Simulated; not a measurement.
# Charge state −2 of V_O-V_Sn in SnO2 (P4_2/mnm), part 2 of 2

One charge state (−2) of a complex in SnO2 (P4_2/mnm), run in a cell of 72 host atoms with 1 O and 1 Sn taken out.

Plane-wave PAW DFT, r2SCAN; relaxation and single points of a defect supercell at fixed charge in a uniform background.

So far: The starting structure; Relaxation, r2SCAN.

## Step 3: Levels and charges at this geometry

Level of this step: plane-wave PAW DFT, r2SCAN; single point of a charged defect supercell on the structure relaxed with r2SCAN; PAW set soft_1.

The relaxed structure is kept and the sampling changed to a 2×2×2 shifted mesh. This run also reports how far each state near the gap is spread, and the spin density at the nuclei.

The sampling is now a 2×2×2 shifted mesh.

File qm2_M2.point/input.yaml:

```yaml
crystal:
  checkpoint: "../qm2_M2.relax.run"
  host: checkpoint
total_charge: -2
basis:
  ecutwfc: 500
  xc_grid: 2
hamiltonian:
  xc: r2scan
  pseudopotentials: { kind: paw, paw: { folder: soft_1 } }
kpoints:
  mp_grid: { grid: [2, 2, 2], shift: [0.5, 0.5, 0.5] }
magnetization:
  spin_polarized: true
  initial_magnetization: 2
  spin_locking: { lock_magnetization: hard }
scf:
  occupations: { method: fermi_dirac, width: 0.01 }
  max_iter: 100
output:
  forces: true
  eigenvalues: true
  charged_corrections:
    epsilon: [4.6, 4.6, 4.91]
    static_epsilon: [13.48, 13.48, 10.42]
    defect_position: [0.326486, 0.673514, 0.5]
  eigenstates: { localisation: true }
  populations: true
  efg: {}
  band_densities: [{ bands: [v1, v1] }, { bands: [c1, c1] }]
  write_density: true
  write_potential: true
  volumetric_format: npy
checkpoint:
  read: "../qm2_M2.relax.run"
  write: "../qm2_M2.point.run"
  compress: false
  write_wavefunctions: false
  write_every: 100000
```

Command:

```bash
dft run input.yaml --threads 4 --pin off --max-ram 15073MiB --backend cpu --events-out ev --progress --plain --runs-dir out
```

Numbers of over 12 decimals in the logs are rounded to 6 here.

What it wrote:

```text
[...]
crystal.checkpoint: the structure is that of <dir>, a `relax` run, at its step 7: its result, under r2scan at a charge of -2 e; 70 atoms read, 0 with a starting moment; crystal.structure_sha256 for this input is
Sn: output.efg is read without spin–orbit coupling, which moves field gradients at and beside such atoms by some per cent and up to a factor of two; PAW files take it under magnetization.noncollinear and magnetization.spin_orbit
[...]
Crystal: 70 atoms, lattice volume = 869.415 Å³
Basis set: ecut = 500 eV, 22119 PW (Γ), exchange–correlation on 144×144×144 points (8 copies of the dense FFT grid, shifted against one another)
Bands: 374, of which v1, the nominal top of the filled ones, is band 303 counted from 1 (302 counted from 0)
Symmetry: 1 space group operations
[...]
k-points: 4 of 8 (time reversal used)
[...]
Stability of the state it starts from, as read at its close in the collinear treatment: not read, because the mixer in use, unlike msr1, does not test its closes by its own steps (another_mixer); its run was given moments
Starting moments: Σ|m| = 2 μB on 70 of 70 sites; this step starts from the density that it was given
[...]
SCF iter  17: F=-165593.815623 eV  HF=-165593.815623 eV  |F-HF|=2.33e-10  |Δ(HF+E_count)|=  6.40e-10  Δρ=2.48e-7 (↑1.15e-7 ↓2.48e-7)  dr2=6.09e-10  dr2_τ=5.49e-12  dr2_m=5.61e-11  M=2.000 μB ∫|m|=2.202 μB  ethr=1.19e-12  ⟨swp⟩=8.0  Hψ=14139  notcnv=0
SCF 1 converged in 17 iterations: F = -165593.815623 eV  dr2 = 6.09e-10
[...]
this state was not tested for a lower state beside it, because the mixer in use, unlike msr1, does not test its closes by its own steps (another_mixer; see scf.mixing.algorithm and scf.lower_state_search)
SCF converged after 17 iterations
Magnetization: 2.0000 μB (304.0000 up, 302.0000 down)
Absolute magnetization: 2.2139 μB (∫|ρ↑−ρ↓|, with the PAW one-centre terms)
[...]
Per-site moments (μB) at R_I (Å): [(0.00227988, 0.842647), (0.000121491, 0.845573), (0.015465, 0.842647), [... 67 left out ...]
Free energy (F): -165593.815623 eV
[...]
Internal energy: -165593.813016 eV  (E = F + TS)
E sigma→0 (E₀):  -165593.814319 eV
Entropy (-TS):   -0.002606 eV (-0.037 meV/atom)
Fermi energy:    9.366329 (↑ 10.711320, ↓ 8.814107) eV
[...]
--- Forces (eV/Å), atoms counted from 1 ---
  atom   1  Sn     0.00515050    -0.01246391    -0.00638826
  atom   2  Sn     0.00140351    -0.00141026    -0.00186781
  [... 16 atoms left out ...]
  atom  19  Sn     0.00716284     0.01421193    -0.00236497
  [... 6 atoms left out ...]
  atom  26  O     -0.00341828     0.00318849     0.00073630
  atom  27  O     -0.00355135    -0.01326951     0.00127948
  atom  28  O     -0.00911290    -0.00413529     0.00196086
  atom  29  Sn    -0.01709422    -0.01005740    -0.00235831
  [... 2 atoms left out ...]
  atom  32  O      0.01070224     0.00877860     0.00181171
  atom  33  O      0.00025221     0.00497599    -0.00054919
  atom  34  O      0.01597424     0.00758488    -0.00113514
  [... 25 atoms left out ...]
  atom  60  Sn     0.00869038    -0.00287078    -0.01218891
  [... 5 atoms left out ...]
  atom  66  Sn     0.00179966    -0.00905119     0.01433963
  [... 4 atoms left out ...]
  max |Σ_I F_I| component: 9.62e-4 eV/Å
--- PAW observables at the nuclei: V_zz in 10²¹ V/m², potentials from the cell's mean, atoms counted from 1 ---
  [... 36 lines on atoms farther from the defect left out ...]
  atom  19  Sn V_zz =    +7.124539   η = 0.0896   by run symmetry: allowed
            electrostatic potential = -8174.942174 V   contact ρ = 1310746.264268 e/Å³   contact ρ_s (e/Å³): all electrons -0.662297, valence -0.637559
  [... 12 lines on atoms farther from the defect left out ...]
  atom  26  O  V_zz =    +5.848806   η = 0.2703   by run symmetry: allowed
[...]
atom  27  O  V_zz =    +8.787604   η = 0.6191   by run symmetry: allowed
[...]
atom  28  O  V_zz =    +8.582125   η = 0.6849   by run symmetry: allowed
[...]
atom  29  Sn V_zz =    +7.052949   η = 0.0773   by run symmetry: allowed
[...]
atom  32  O  V_zz =   -10.122000   η = 0.1839   by run symmetry: allowed
[...]
atom  33  O  V_zz =    +8.445202   η = 0.7399   by run symmetry: allowed
[...]
atom  34  O  V_zz =    +8.697626   η = 0.6493   by run symmetry: allowed
[...]
atom  60  Sn V_zz =   +11.818921   η = 0.2935   by run symmetry: allowed
[...]
atom  66  Sn V_zz =   +11.791281   η = 0.2908   by run symmetry: allowed
[...]
F Makov-Payne    = n/a  (the rows are of the electrons' constant alone; dft place-levels tells what screens the charge)
[...]
--- Band table (eV; the first three rows and the last of 8) ---
[...]
[... further k-points left out ...]
--- Löwdin populations: 70 sites ---
  site symbol       q [e]    m [muB]
     0     Sn     12.1654     0.0068
     1     Sn     12.1624     0.0006
  [... 16 atoms left out ...]
    18     Sn     12.1630    -0.0123
  [... 6 atoms left out ...]
    25      O      6.7630     0.2318
    26      O      6.8252     0.1796
    27      O      6.8190     0.1951
    28     Sn     12.1628    -0.0127
  [... 2 atoms left out ...]
    31      O      6.8612     0.0302
    32      O      6.8151     0.2042
    33      O      6.8228     0.1851
  [... 25 atoms left out ...]
    59     Sn     12.3529     0.2362
  [... 5 atoms left out ...]
    65     Sn     12.3536     0.2373
  [... 4 atoms left out ...]
  spilling = 0.005199 (of n_electrons = 606.000000)
--- Band densities, each state counted as filled ---
  window                                       electrons  max residual (eV)  cut levels
  bands: [v1, v1]                    1.000000 + 1.000000             3.0e-7           0
  bands: [c1, c1]                    1.000000 + 1.000000             1.5e-4           0
```

Elapsed: 8.6 min, on 4 threads of Arm Neoverse V2, shared host; peak memory 7.9 GiB.

Reading the cycles: dr2 is the Hartree energy of the density residual (eV), the measure of convergence; HF is the Harris–Foulkes estimate of the energy, which meets the free energy F at convergence.

Under r2SCAN at a 2×2×2 shifted mesh the largest force component on this structure is 0.02 eV/Å.

From eigenstates.tsv, first k-point; energies on the run's zero. The participation number counts the atoms that a state is spread over, of 70; bands count from 0.

```csv
spin,band,energy (eV),occupation,participation,largest share on,share
down,296,8.292,1.00,10.6,O34,0.15
down,297,8.372,1.00,5.5,O26,0.39
down,298,8.459,1.00,6.5,O27,0.21
down,299,8.516,1.00,7.0,O34,0.21
down,300,8.620,1.00,9.1,O26,0.16
down,301,8.770,0.99,7.1,O28,0.20
down,302,8.846,0.04,7.2,O26,0.19
down,303,10.696,0.00,17.5,Sn66,0.14
down,304,11.787,0.00,40.9,Sn66,0.07
down,305,12.485,0.00,18.9,Sn60,0.14
down,306,12.909,0.00,48.3,Sn20,0.04
up,298,8.129,1.00,12.0,O34,0.16
up,299,8.186,1.00,8.1,O33,0.21
up,300,8.219,1.00,9.1,O26,0.22
up,301,8.307,1.00,13.4,O27,0.16
up,302,8.344,1.00,7.0,O27,0.21
up,303,9.887,1.00,10.3,Sn66,0.19
up,304,11.532,0.00,57.2,Sn66,0.05
up,305,12.158,0.00,13.0,Sn60,0.17
up,306,12.871,0.00,47.4,Sn41,0.04
up,307,13.071,0.00,49.1,Sn66,0.04
up,308,13.172,0.00,58.2,Sn59,0.04
```

Under r2SCAN at the first k-point of a 2×2×2 shifted mesh, the highest filled state is spin up, spread over 10 of 70 atoms, and the lowest empty one, 1.04 eV below it, is spin down, spread over 7 of 70 atoms.

Valence electrons by atom (Löwdin), nearest atoms first, with the excess over far atoms of the same element, which can also hold differences between inequivalent host sites (the log counts sites from 0):

```csv
atom,distance from the centre (Å),electrons,excess
O34,2.38,6.823,-0.051
O28,2.38,6.819,-0.055
O27,2.38,6.825,-0.049
O33,2.38,6.815,-0.059
Sn66,2.82,12.354,0.185
Sn60,2.83,12.353,0.185
O26,3.10,6.763,-0.111
Sn19,3.31,12.163,-0.005
```

The largest moments in the atoms' spheres: O26 0.20, O33 0.17, O28 0.17, O34 0.16, O27 0.15, O43 0.10 μB.

Isotropic hyperfine couplings from the contact spin densities (Fermi contact term with core polarisation, no dipolar part), the largest:

```csv
atom,isotope,distance from the centre (Å),contact spin density (e/Å³),A (MHz)
Sn66,119Sn,2.82,18.6,-2307.3
Sn60,119Sn,2.83,18.5,-2292.8
Sn41,119Sn,5.70,3.56,-441.9
Sn13,119Sn,5.19,1.18,-146.0
Sn65,119Sn,5.19,1.17,-145.7
Sn53,119Sn,5.19,1.17,-145.6
Sn1,119Sn,5.19,1.17,-145.4
Sn54,119Sn,5.34,1.10,-136.7
Sn29,119Sn,3.31,-0.684,85.0
O43,17O,3.61,1.87,-84.0
```

Spin density in the ab plane at fractional z = 0.500, through the centre, with atoms of Sn and O within 0.45 Å of it.

Values in e/Å³, 13 rows by 16 columns, each cell a mean:
```
0.01 0.14 0.15 0.01 0.00 0.00 0.00 0.00 0.00 0.00 0.00 0.00 0.00 0.00 0.00 0.00
0.08 0.27 0.06 0.00 0.00 0.00 0.00 0.00 0.00 0.00 0.00 0.00 0.00 0.00 0.00 0.00
0.01 0.02 0.00 0.00 0.00 0.00 0.00 0.00 0.00 0.00 0.00 0.00 0.00 0.00 0.00 0.00
0.00 0.00 0.00 0.00 0.00 0.00 0.00 0.00 0.00 0.00 0.00 0.00 0.00 0.00 0.00 0.00
0.00 0.00 0.00 0.00 0.00 0.01 0.02 0.03 0.02 0.00 0.00 0.00 0.00 0.00 0.00 0.00
0.00 0.00 0.00 0.00 0.00 0.01 0.05 0.07 0.04 0.00 0.00 0.00 0.00 0.00 0.00 0.00
0.00 0.00 0.00 0.00 0.00 0.01 0.04 0.05 0.01 0.03 0.00 0.00 0.00 0.00 0.00 0.00
0.00 0.00 0.00 0.00 0.00 0.00 0.01 0.00 0.04 0.22 0.02 0.01 0.00 0.00 0.00 0.00
0.00 0.00 0.00 0.00 0.00 0.00 0.00 0.00 0.00 0.01 0.03 0.01 0.00 0.00 0.00 0.00
0.00 0.00 0.00 0.00 0.00 0.00 0.00 0.00 0.00 0.00 0.01 0.00 0.00 0.00 0.00 0.00
0.00 0.00 0.00 0.00 0.00 0.00 0.00 0.00 0.00 0.00 0.00 0.00 0.00 0.00 0.00 0.00
0.00 0.00 0.00 0.00 0.00 0.00 0.00 0.00 0.00 0.00 0.00 0.00 0.00 0.00 0.00 0.00
0.00 0.01 0.01 0.00 0.00 0.00 0.00 0.00 0.00 0.00 0.00 0.00 0.00 0.00 0.00 0.00
```
Columns run along a (9.5 Å), rows up along b (9.5 Å). Atoms in or near the plane, at fractional coordinates: Sn at (0.25, 0.25), O at (0.09, 0.40), O at (0.40, 0.10), O at (0.10, 0.90), Sn at (0.75, 0.25), O at (0.59, 0.41), O at (0.90, 0.10), Sn at (0.75, 0.75), O at (0.60, 0.91), O at (0.90, 0.60).

Electrostatic potential energy in the ab plane at fractional z = 0.500, through the centre, with atoms of Sn and O within 0.45 Å of it. With pseudopotentials it is smooth inside the atoms' cores, unlike the true potential.

Ten even steps from '0' (-28 eV) to '9' (18 eV), each cell a mean:
```
864589999998887535899999888
720049999998886000688888888
820049999999997100677788888
974489999999999645632357899
999999999999999986235326889
999999999999999985179815899
999999999999999886158515899
999999999999999887421246789
999999999999988888766661027
889999999998888888888860005
888999999988888889999983027
888999999988888889999998778
875699999988887546999999888
720058888888885001788888888
710048778888885000777788888
952365335788998535643367899
998742441578999986224326899
998724993378999985179815899
998733882378999986158615899
998752112666899987411246679
998876567400389988765661017
888888888300178888888860005
888899999721488889999983127
888899999988888889999998888
```
Columns run along a (9.5 Å; values clipped at the 3rd and 97th percentile), rows up along b (9.5 Å). Atoms in or near the plane, at fractional coordinates: Sn at (0.25, 0.25), O at (0.09, 0.40), O at (0.40, 0.10), O at (0.10, 0.90), Sn at (0.75, 0.25), O at (0.59, 0.41), O at (0.90, 0.10), Sn at (0.75, 0.75), O at (0.60, 0.91), O at (0.90, 0.60).

Valence density in the ab plane at fractional z = 0.500, through the centre, with atoms of Sn and O within 0.45 Å of it. It is the smooth field of the valence electrons, not physical close to the nuclei.

Ten steps, logarithmic in the rise over the least value, from '0' (0 e/Å³) to '9' (11 e/Å³), each cell a mean:
```
345531000011123565310001112
468863100000125788521000012
478863100000024787532110001
246641000000013565444421001
122210000000001233578752100
000000000000000012699962100
000000000000000012589863210
100000000000000001356544442
200000000000000001122346774
210000000000111000001258985
211000000001111110000146764
222210000001122222100123432
345531000001123565210001111
468752100000125887420000012
478863211100125887421110001
356643442110013565434321001
123346886210001233478742100
011248998411000112699962100
000147997422100012589863211
100124664455421001356544542
210012223578631001122347874
210000113688742000001257985
211100012467531111000136764
223210001233322232100023432
```
Columns run along a (9.5 Å), rows up along b (9.5 Å). Atoms in or near the plane, at fractional coordinates: Sn at (0.25, 0.25), O at (0.09, 0.40), O at (0.40, 0.10), O at (0.10, 0.90), Sn at (0.75, 0.25), O at (0.59, 0.41), O at (0.90, 0.10), Sn at (0.75, 0.75), O at (0.60, 0.91), O at (0.90, 0.60).

From the caveats of place-levels on the r2SCAN run of this state at a 2×2×2 shifted mesh, each cut to its opening words:

- charge −2 (2 μB): it parts from the run at its places by a charge that spreads by about 2.2 Å along one vector (1.7 Å or more is wide), by its potential at epsilon [4.6, 4.6, [...]
- charge −2 (2 μB): its displacements don't fall off away from the defect: farther atoms stand 0.019 Å off the host's places
- charge −2 (2 μB): its moments are held at its close (magnetization.spin_locking), by a field of 0.537 eV a Bohr magneton, and its energy and levels are of the state that this [...]
- charge −2 (2 μB): flagged: stability check not made

## Step 4: Summary of results

- charge: −2
- total moment: 2.00 μB, locked in the input
- energy over the lowest state of this charge, uncorrected: 1.54 eV
- energy gained in the first finished relaxation of this state as set up: 2.36 eV, from the randomly displaced start
- largest displacement from the ideal sites: 0.16 Å
- atoms nearest to the centre: O 2.38, O 2.38, O 2.38, O 2.38, Sn 2.82, Sn 2.83 Å
- correction by place-levels, image charge and alignment (r2SCAN): 1.78 eV
- highest filled state at the first k-point: spin up, spread over 10 of 70 atoms
- lowest empty state at the first k-point: 1.04 eV below it, spin down, spread over 7 of 70 atoms
- largest moment in an atom's sphere: 0.20 μB on O26
- largest contact hyperfine coupling: -2307 MHz (119Sn, Sn66)

At charge −2 the cell relaxes by 2.36 eV from its start (a figure that depends in part on that start) in its first finished relaxation; after the last one (r2SCAN) atoms stand up to 0.16 Å from the ideal sites; at the first k-point the highest filled state is spread over 10 of 70 atoms and the lowest empty one lies 1.04 eV below it. place-levels (r2SCAN) holds charge −2 at 0 μB (lowest) and 2 μB (1.48 eV over the lowest), and puts (−1/−2) at 1.03 eV and (−2/−3) at 2.37 eV (with band filling) above the valence top, with a gap of 1.80 eV. Another run of this charge, with another spin or start, lies 1.54 eV lower under r2SCAN at a 2×2×2 shifted mesh, so this is not the ground state. The energy fell by 2.364 eV from the randomly displaced start; against the sites as typed, O33 ends farthest off, by 0.16 Å, once the mean shift is taken out. Limits: r2SCAN makes the gap too small and tends to spread out bound carriers; spin–orbit coupling, which can matter with heavy atoms, is left out.

[Logs are printed without paths, hosts, clocks, repeated set-up lines and the standing remarks that a program may print on its own settings, such as how far it seeks lower states.]

[Hosts, paths, dates, database ids (printed as entryN), source tags and the programs' standing remarks are cut or masked in the printed files.]

[A defect's name tells the site on which it was built; relaxed atoms can leave that site.]

[For some hosts the program warned that the k-mesh of the response run may be too coarse for force constants and the static dielectric constant; such warnings are not shown here.]
